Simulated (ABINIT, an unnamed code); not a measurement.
# Cs (Im-3m): phonons and their coupling to the electrons, part 4 of 5

Wanted: the coupling constant λ of Cs (Im-3m) at ambient pressure.

ABINIT 10.8.3; DFT PBE, scalar-relativistic, plane waves, PseudoDojo norm-conserving pseudopotentials.

So far, electron-phonon coupling constant: step 9 (coupling on the Fermi surface) 0.150. Also logarithmic mean frequency weighted by the coupling (K): step 9 27.8. The relaxed cell has a = 6.157 Å (conventional setting).

### Step 10. Electron-phonon sums

The same sum with Gaussians of 0.14 eV shows how far λ hangs on the way of summing.

eph.abi

```
# electron-phonon driver
optdriver 7
eph_task 1
getwfk_filepath "nscfo_WFK"
getddb_filepath "all_DDB"
getdvdb_filepath "all_DVDB"
ddb_ngqpt 4 4 4
eph_intmeth 1
eph_fsmear 0.005
eph_fsewin 0.15
symdynmat 0
dipdip 0
dipquad 0
quadquad 0
ph_ngqpt 12 12 12
ph_nqshift 1
ph_qshift 0.0 0.0 0.0
ph_intmeth 1
ph_smear 3.0 meV
ph_ndivsm 8
ph_nqpath 6
ph_qpath 
    0.0 0.0 0.0
    0.5 -0.5 0.5
    0.0 0.0 0.5
    0.0 0.0 0.0
    0.25 0.25 0.25
    0.5 -0.5 0.5
prtphdos 0

# basis, mesh and filling
ecut 19.0
ngkpt 16 16 16
nshiftk 1
shiftk 0.0 0.0 0.0
istwfk *1
occopt 7
tsmear 0.01
nband 10
nstep 100
diemac 1000000.0
prtebands 0
prtgsr 0

# cell and atoms
acell 3*1.0 Angstrom
rprim 
    -3.078309874 3.078309874 3.078309874
    3.078309874 -3.078309874 3.078309874
    3.078309874 3.078309874 -3.078309874
ntypat 1
znucl 55
natom 1
typat 1
xred 
    0.0 0.0 0.0
pp_dirpath "./pseudo"
pseudos "Cs.upf"
```

Command:

```console
$ OMP_NUM_THREADS=1 mpirun -n 4 abinit eph.abi > eph.log
```

eph.abo, the main output file:

```text
[banners, grids, parts of the stress and lines that vanish by symmetry left out]
- input  file    -> eph.abi
- output file    -> eph.abo
- root for input  files -> ephi
- root for output files -> epho

 Symmetries : space group Im -3 m (#229); Bravais cI (body-center cubic)
================================================================================
 Values of the parameters that define the memory need of the present run
     intxc =       0    ionmov =       0      iscf =       7    lmnmax =       8
     lnmax =       8     mgfft =      40  mpssoang =       4    mqgrid =    3001
     natom =       1  nloc_mem =       1    nspden =       1   nspinor =       1
    nsppol =       1      nsym =      48    n1xccc =    2501    ntypat =       1
    occopt =       7   xclevel =       2
-    mband =          10        mffmem =           1         mkmem =          37
       mpw =        3151          nfft =       64000          nkpt =         145
================================================================================
================================================================================

--------------------------------------------------------------------------------
------------- Echo of variables that govern the present computation ------------
--------------------------------------------------------------------------------
-
- outvars: echo of selected default values
-   iomode0 =  0 , fftalg0 =312 , wfoptalg0 =  0
-
- outvars: echo of global parameters not present in the input file
-  max_nthreads =    1
-
 -outvars: echo values of preprocessed input variables --------
            acell      1.8897261259E+00  1.8897261259E+00  1.8897261259E+00 Bohr
              amu      1.32905430E+02
        ddb_ngqpt        4    4    4
           dipdip           0
          dipquad           0
             ecut      1.90000000E+01 Hartree
       eph_fsewin      1.50000000E-01 Hartree
       eph_fsmear      5.00000000E-03 Hartree
      eph_intmeth           1
-          fftalg         312
           istwfk        1    0    0    0    0    0    0    0    1    0
                         0    0    0    0    0    0    0    0    0    0
                         0    0    0    0    0    0    0    0    0    0
                         0    0    0    0    0    0    0    0    0    0
                         0    0    0    0    0    0    0    0    0    0
                       outvar_i_n : Printing only first  50 k-points.
              ixc     -101130
              kpt      0.00000000E+00  0.00000000E+00  0.00000000E+00
                       6.25000000E-02  0.00000000E+00  0.00000000E+00
                       1.25000000E-01  0.00000000E+00  0.00000000E+00
                       1.87500000E-01  0.00000000E+00  0.00000000E+00
                       [...]
                       outvar_i_n : Printing only first  50 k-points.
         kptrlatt       16    0    0      0   16    0      0    0   16
          kptrlen      1.61209939E+02
P           mkmem          37
            natom           1
            nband          10
            ngfft          40      40      40
             nkpt         145
            nstep         100
             nsym          48
           ntypat           1
              occ      2.000000  2.000000  2.000000  2.000000  1.000000  0.000000
                       0.000000  0.000000  0.000000  0.000000
                       2.000000  2.000000  2.000000  2.000000  1.000000  0.000000
                       0.000000  0.000000  0.000000  0.000000
                       [...]
                       prtocc : prtvol=0, do not print more k-points.
           occopt           7
        optdriver           7
       ph_intmeth        1
        ph_ndivsm           8
         ph_ngqpt       12   12   12
        ph_nqpath           6
         ph_smear      1.10247967E-04 Hartree
        prtebands           0
           prtgsr           0
         prtphdos           0
         quadquad           0
            rprim     -3.0783098740E+00  3.0783098740E+00  3.0783098740E+00
                       3.0783098740E+00 -3.0783098740E+00  3.0783098740E+00
                       3.0783098740E+00  3.0783098740E+00 -3.0783098740E+00
          spgroup         229
        symdynmat        0
           symrel      1  0  0   0  1  0   0  0  1      -1  0  0   0 -1  0   0  0 -1
                      -1 -1 -1   0  0  1   0  1  0       1  1  1   0  0 -1   0 -1  0
                       0  1  0   1  0  0  -1 -1 -1       0 -1  0  -1  0  0   1  1  1
                       0  0  1  -1 -1 -1   1  0  0       0  0 -1   1  1  1  -1  0  0
                       [...]
            typat      1
              wtk        0.00024    0.00293    0.00293    0.00293    0.00293    0.00293
                         0.00293    0.00293    0.00146    0.00586    0.01172    0.01172
                         0.01172    0.01172    0.01172    0.01172    0.00586    0.01172
                         0.01172    0.01172    0.01172    0.00586    0.00586    0.01172
                       [...]
                       outvars : Printing only first  50 k-points.
            znucl       55.00000

================================================================================

 chkinp: Checking input parameters for consistency.

================================================================================
== DATASET  1 ==================================================================
-   mpi_nproc: 4, omp_nthreads: 1 (-1 if OMP is not activated)

--- !DatasetInfo
iteration_state: {dtset: 1, }
dimensions: {natom: 1, nkpt: 145, mband: 10, nsppol: 1, nspinor: 1, nspden: 1, mpw: 3151, }
cutoff_energies: {ecut:  19.0, pawecutdg:  -1.0, }
electrons: {nelect:   9.00000000E+00, charge:   0.00000000E+00, occopt:   7.00000000E+00, tsmear:   1.00000000E-02, }
meta: {optdriver: 7, eph_task: 1, }
...

 mkfilename: getwfk from: nscfo_WFK

 mkfilename: getddb from: all_DDB

 mkfilename: getdvdb from: all_DVDB

- Reading GS states from WFK file: nscfo_WFK
- Reading DDB from file: all_DDB
- Reading DVDB from file: all_DVDB

  ==== Info on the Cryst% object ====
 Real(R)+Recip(G) space primitive vectors, cartesian coordinates (Bohr,Bohr^-1):
 R(1)= -5.8171626  5.8171626  5.8171626  G(1)=  0.0000000  0.0859526  0.0859526
 R(2)=  5.8171626 -5.8171626  5.8171626  G(2)=  0.0859526  0.0000000  0.0859526
 R(3)=  5.8171626  5.8171626 -5.8171626  G(3)=  0.0859526  0.0859526  0.0000000
 Unit cell volume ucvol=  7.8739672E+02 bohr^3
 Angles (23,13,12)=  1.09471221E+02  1.09471221E+02  1.09471221E+02 degrees
 Time-reversal symmetry is present
 Reduced atomic positions [iatom, xred, symbol]:
    1)    0.0000000  0.0000000  0.0000000  Cs

 DDB file with 8 blocks has been read.
- Cannot find dielectric tensor and Born effective charges in DDB file: all_DDB
 Values initialized with zeros.
- Cannot find quadrupole tensor in DDB file: all_DDB
 Values initialized with zeros.
       Homogeneous q point set in the B.Z.
 Grid q points  :       64
  1)   0.00000000E+00  0.00000000E+00  0.00000000E+00
  2)   2.50000000E-01  0.00000000E+00  0.00000000E+00
  3)   5.00000000E-01  0.00000000E+00  0.00000000E+00
  4)  -2.50000000E-01  0.00000000E+00  0.00000000E+00
  5)   0.00000000E+00  2.50000000E-01  0.00000000E+00
  6)   2.50000000E-01  2.50000000E-01  0.00000000E+00
  7)   5.00000000E-01  2.50000000E-01  0.00000000E+00
  8)  -2.50000000E-01  2.50000000E-01  0.00000000E+00
  9)   0.00000000E+00  5.00000000E-01  0.00000000E+00
 10)   2.50000000E-01  5.00000000E-01  0.00000000E+00
 11)   5.00000000E-01  5.00000000E-01  0.00000000E+00
 12)  -2.50000000E-01  5.00000000E-01  0.00000000E+00
 13)   0.00000000E+00 -2.50000000E-01  0.00000000E+00
 14)   2.50000000E-01 -2.50000000E-01  0.00000000E+00
[...]
58)   2.50000000E-01  5.00000000E-01 -2.50000000E-01
 59)   5.00000000E-01  5.00000000E-01 -2.50000000E-01
 60)  -2.50000000E-01  5.00000000E-01 -2.50000000E-01
 61)   0.00000000E+00 -2.50000000E-01 -2.50000000E-01
 62)   2.50000000E-01 -2.50000000E-01 -2.50000000E-01
 63)   5.00000000E-01 -2.50000000E-01 -2.50000000E-01
 64)  -2.50000000E-01 -2.50000000E-01 -2.50000000E-01

 The interatomic forces have been obtained

--- Pseudopotential description ------------------------------------------------
- pspini: atom type   1  psp file is ./pseudo/Cs.upf

   2.05349721E+02                                ecore*ucvol(ha*bohr**3)
--------------------------------------------------------------------------------

 Linear tetrahedron method.
 Mesh step:  10.0 (meV) with npts: 3141
 From emin: -24.7 to emax:   6.7 (eV)
 Number of k-points in the IBZ: 145
 Fermi level:   1.39932073E+00 (eV)
 Total electron DOS at Fermi level in states/eV:   1.36721645E+00
 Total number of electrons at eF:    9.0

- Writing electron DOS to file: epho_EDOS

 ==== Fermi surface info ====
 FS integration done with gaussian method and broadening:  0.1 (meV)
 Total number of k-points in the full mesh: 4096
 For spin: 1
    Number of BZ k-points close to the Fermi surface: 4096 [100.0 %]
    Maximum number of bands crossing the Fermi level: 6
    min band: 5
    Max band: 10

 q-point =    0.000000E+00    0.000000E+00    0.000000E+00
 Mode number    Frequency (Ha)  Linewidth (Ha)  Lambda(q,n)
    1        0.000000E+00    0.000000E+00    0.000000E+00
    2        0.000000E+00    0.000000E+00    0.000000E+00
    3        0.000000E+00    0.000000E+00    0.000000E+00

 q-point =    2.500000E-01    0.000000E+00    0.000000E+00
 Mode number    Frequency (Ha)  Linewidth (Ha)  Lambda(q,n)
    1        2.222881E-05    2.498898E-08    4.326914E-01
    2        6.952305E-05    4.069532E-08    7.203591E-02
    3        1.098668E-04    1.457434E-07    1.033043E-01

 q-point =    5.000000E-01    0.000000E+00    0.000000E+00
 Mode number    Frequency (Ha)  Linewidth (Ha)  Lambda(q,n)
    1        3.137453E-05    4.624336E-08    4.019363E-01
    2        9.892729E-05    5.788210E-08    5.060277E-02
    3        1.599267E-04    1.326009E-07    4.435749E-02

 q-point =    2.500000E-01    2.500000E-01    0.000000E+00
 Mode number    Frequency (Ha)  Linewidth (Ha)  Lambda(q,n)
    1        5.964572E-05    4.722117E-08    1.135639E-01
    2        1.106411E-04    3.105433E-08    2.170458E-02
    3        1.454959E-04    1.018587E-07    4.116792E-02

 q-point =    2.500000E-01    2.500000E-01    2.500000E-01
 Mode number    Frequency (Ha)  Linewidth (Ha)  Lambda(q,n)
[...]
q-point =   -2.500000E-01    2.500000E-01    2.500000E-01
 Mode number    Frequency (Ha)  Linewidth (Ha)  Lambda(q,n)
[...]
3        1.103931E-04    1.099885E-07    7.721920E-02

 q-point =    5.000000E-01    5.000000E-01    2.500000E-01
 Mode number    Frequency (Ha)  Linewidth (Ha)  Lambda(q,n)
    1        1.020122E-04    2.598318E-08    2.136242E-02
    2        1.258413E-04    2.930275E-08    1.583158E-02
    3        1.537018E-04    7.484584E-08    2.710642E-02

 q-point =    5.000000E-01    5.000000E-01    5.000000E-01
 Mode number    Frequency (Ha)  Linewidth (Ha)  Lambda(q,n)
    1        1.486886E-04    2.211097E-08    8.556863E-03
    2        1.486886E-04    2.211097E-08    8.556863E-03
    3        1.486886E-04    2.211040E-08    8.556641E-03

 lambda=   0.2563

== END DATASET(S) ==============================================================
================================================================================

 -outvars: echo values of variables after computation
            acell      1.8897261259E+00  1.8897261259E+00  1.8897261259E+00 Bohr
           etotal      0.0000000000E+00
            fcart      0.0000000000E+00  0.0000000000E+00  0.0000000000E+00
           strten      0.0000000000E+00  0.0000000000E+00  0.0000000000E+00
================================================================================
```

Numbers from this step:

- electron-phonon coupling constant: 0.2563
- logarithmic mean frequency weighted by the coupling: 15.8 K

Couplings of single modes at the solved wavevectors; frequencies and widths converted from Hartree. Mode couplings:

| q (fractions) | mode | frequency (cm⁻¹) | lambda | linewidth (GHz) |
| --- | --- | --- | --- | --- |
| 0.25 0 0 | 1 | 4.9 | 0.4327 | 0.16 |
| 0.25 0 0 | 2 | 15.3 | 0.072 | 0.27 |
| 0.25 0 0 | 3 | 24.1 | 0.1033 | 0.96 |
| 0.5 0 0 | 1 | 6.9 | 0.4019 | 0.3 |
| 0.5 0 0 | 2 | 21.7 | 0.0506 | 0.38 |
| 0.5 0 0 | 3 | 35.1 | 0.0444 | 0.87 |
| 0.25 0.25 0 | 1 | 13.1 | 0.1136 | 0.31 |
| 0.25 0.25 0 | 2 | 24.3 | 0.0217 | 0.2 |
| 0.25 0.25 0 | 3 | 31.9 | 0.0412 | 0.67 |
| 0.25 0.25 0.25 | 1 | 26.1 | 0.0395 | 0.43 |
| 0.25 0.25 0.25 | 2 | 26.1 | 0.0395 | 0.43 |
| 0.25 0.25 0.25 | 3 | 26.1 | 0.0395 | 0.43 |
| -0.25 0.25 0.25 | 1 | 22.2 | 0.0328 | 0.26 |
| -0.25 0.25 0.25 | 2 | 22.2 | 0.0328 | 0.26 |
| -0.25 0.25 0.25 | 3 | 24.2 | 0.0772 | 0.72 |
| 0.5 0.5 0.25 | 1 | 22.4 | 0.0214 | 0.17 |
| 0.5 0.5 0.25 | 2 | 27.6 | 0.0158 | 0.19 |
| 0.5 0.5 0.25 | 3 | 33.7 | 0.0271 | 0.49 |
| 0.5 0.5 0.5 | 1 | 32.6 | 0.0086 | 0.15 |
| 0.5 0.5 0.5 | 2 | 32.6 | 0.0086 | 0.15 |
| 0.5 0.5 0.5 | 3 | 32.6 | 0.0086 | 0.15 |

ω_log is not in the output file: it is worked out here from the mode couplings with the weights of the stars. The run also writes an interpolated α²F; it is smeared by 3 meV, which distorts soft spectra, and is not used here.

λ sums to 0.26 on the q mesh, where the acoustic modes at Γ count as zero, against 0.15 by tetrahedra; the strongest single coupling, 0.43, is that of mode 1 at q = (0.25 0 0).

### Step 11. Coupling on the Fermi surface

The same sum with Gaussians of 0.27 eV shows how far λ hangs on the way of summing.

Changes to eph.abi since step 10:

```diff
@@ -8,3 +8,3 @@
 eph_intmeth 1
-eph_fsmear 0.005
+eph_fsmear 0.01
 eph_fsewin 0.15
```

eph.abo, the main output file:

```text
[banners, grids, parts of the stress and lines that vanish by symmetry left out]
- input  file    -> eph.abi
- output file    -> eph.abo
- root for input  files -> ephi
[...]
Symmetries : space group Im -3 m (#229); Bravais cI (body-center cubic)
[...]
mpw =        3151          nfft =       64000          nkpt =         145
[...]
== DATASET  1 ==================================================================
[...]
cutoff_energies: {ecut:  19.0, pawecutdg:  -1.0, }
[...]
Total number of k-points in the full mesh: 4096
[...]
lambda=   0.2059
[...]
fcart      0.0000000000E+00  0.0000000000E+00  0.0000000000E+00
           strten      0.0000000000E+00  0.0000000000E+00  0.0000000000E+00
================================================================================

[key lines of the parts left out:]
Fermi level:   1.39932073E+00 (eV)
```

Read from the output:

```yaml
electron_phonon_coupling_constant: 0.2059
logarithmic_mean_frequency_weighted_by_the_coupling: 16.6 K
```

Couplings of single modes at the solved wavevectors; frequencies and widths converted from Hartree. Mode couplings:

| q (fractions) | mode | frequency (cm⁻¹) | lambda | linewidth (GHz) |
| --- | --- | --- | --- | --- |
| 0.25 0 0 | 1 | 4.9 | 0.3389 | 0.13 |
| 0.25 0 0 | 2 | 15.3 | 0.0482 | 0.18 |
| 0.25 0 0 | 3 | 24.1 | 0.0817 | 0.76 |
| 0.5 0 0 | 1 | 6.9 | 0.3064 | 0.23 |
| 0.5 0 0 | 2 | 21.7 | 0.0327 | 0.25 |
| 0.5 0 0 | 3 | 35.1 | 0.0429 | 0.84 |
| 0.25 0.25 0 | 1 | 13.1 | 0.0793 | 0.22 |
| 0.25 0.25 0 | 2 | 24.3 | 0.0246 | 0.23 |
| 0.25 0.25 0 | 3 | 31.9 | 0.0402 | 0.66 |
| 0.25 0.25 0.25 | 1 | 26.1 | 0.036 | 0.39 |
| 0.25 0.25 0.25 | 2 | 26.1 | 0.036 | 0.39 |
| 0.25 0.25 0.25 | 3 | 26.1 | 0.036 | 0.39 |
| -0.25 0.25 0.25 | 1 | 22.2 | 0.0276 | 0.22 |
| -0.25 0.25 0.25 | 2 | 22.2 | 0.0276 | 0.22 |
| -0.25 0.25 0.25 | 3 | 24.2 | 0.0663 | 0.62 |
| 0.5 0.5 0.25 | 1 | 22.4 | 0.0264 | 0.21 |
| 0.5 0.5 0.25 | 2 | 27.6 | 0.0172 | 0.21 |
| 0.5 0.5 0.25 | 3 | 33.7 | 0.0248 | 0.45 |
| 0.5 0.5 0.5 | 1 | 32.6 | 0.0113 | 0.19 |
| 0.5 0.5 0.5 | 2 | 32.6 | 0.0113 | 0.19 |
| 0.5 0.5 0.5 | 3 | 32.6 | 0.0113 | 0.19 |

ω_log is not in the output file: it is worked out here from the mode couplings with the weights of the stars. The run also writes an interpolated α²F; it is smeared by 3 meV, which distorts soft spectra, and is not used here.

λ sums to 0.21 on the q mesh, where the acoustic modes at Γ count as zero, against 0.15 by tetrahedra; the strongest single coupling, 0.34, is that of mode 1 at q = (0.25 0 0).

### Step 12. The ways of summing compared

On a dense enough mesh, tetrahedra and narrow Gaussians give the same coupling.

λ by way of summing:

| Fermi-surface sums | lambda (q mesh) | ω_log (K) |
| --- | --- | --- |
| tetrahedra | 0.1501 | 27.8 |
| Gaussian 0.005 Ha | 0.2563 | 15.8 |
| Gaussian 0.01 Ha | 0.2059 | 16.6 |

On the q mesh λ spans 0.15 to 0.26, so the value hangs on the way of summing and is not settled.

[end of part 4 of 5]

[Host names and launcher messages were left out of these logs when they were recorded.]

[Logs are printed without paths, hosts, clocks, repeated set-up lines and the standing remarks that a program may print on its own settings, such as how far it seeks lower states.]

[Hosts, paths, dates, database ids (printed as entryN), source tags and the programs' standing remarks are cut or masked in the printed files.]
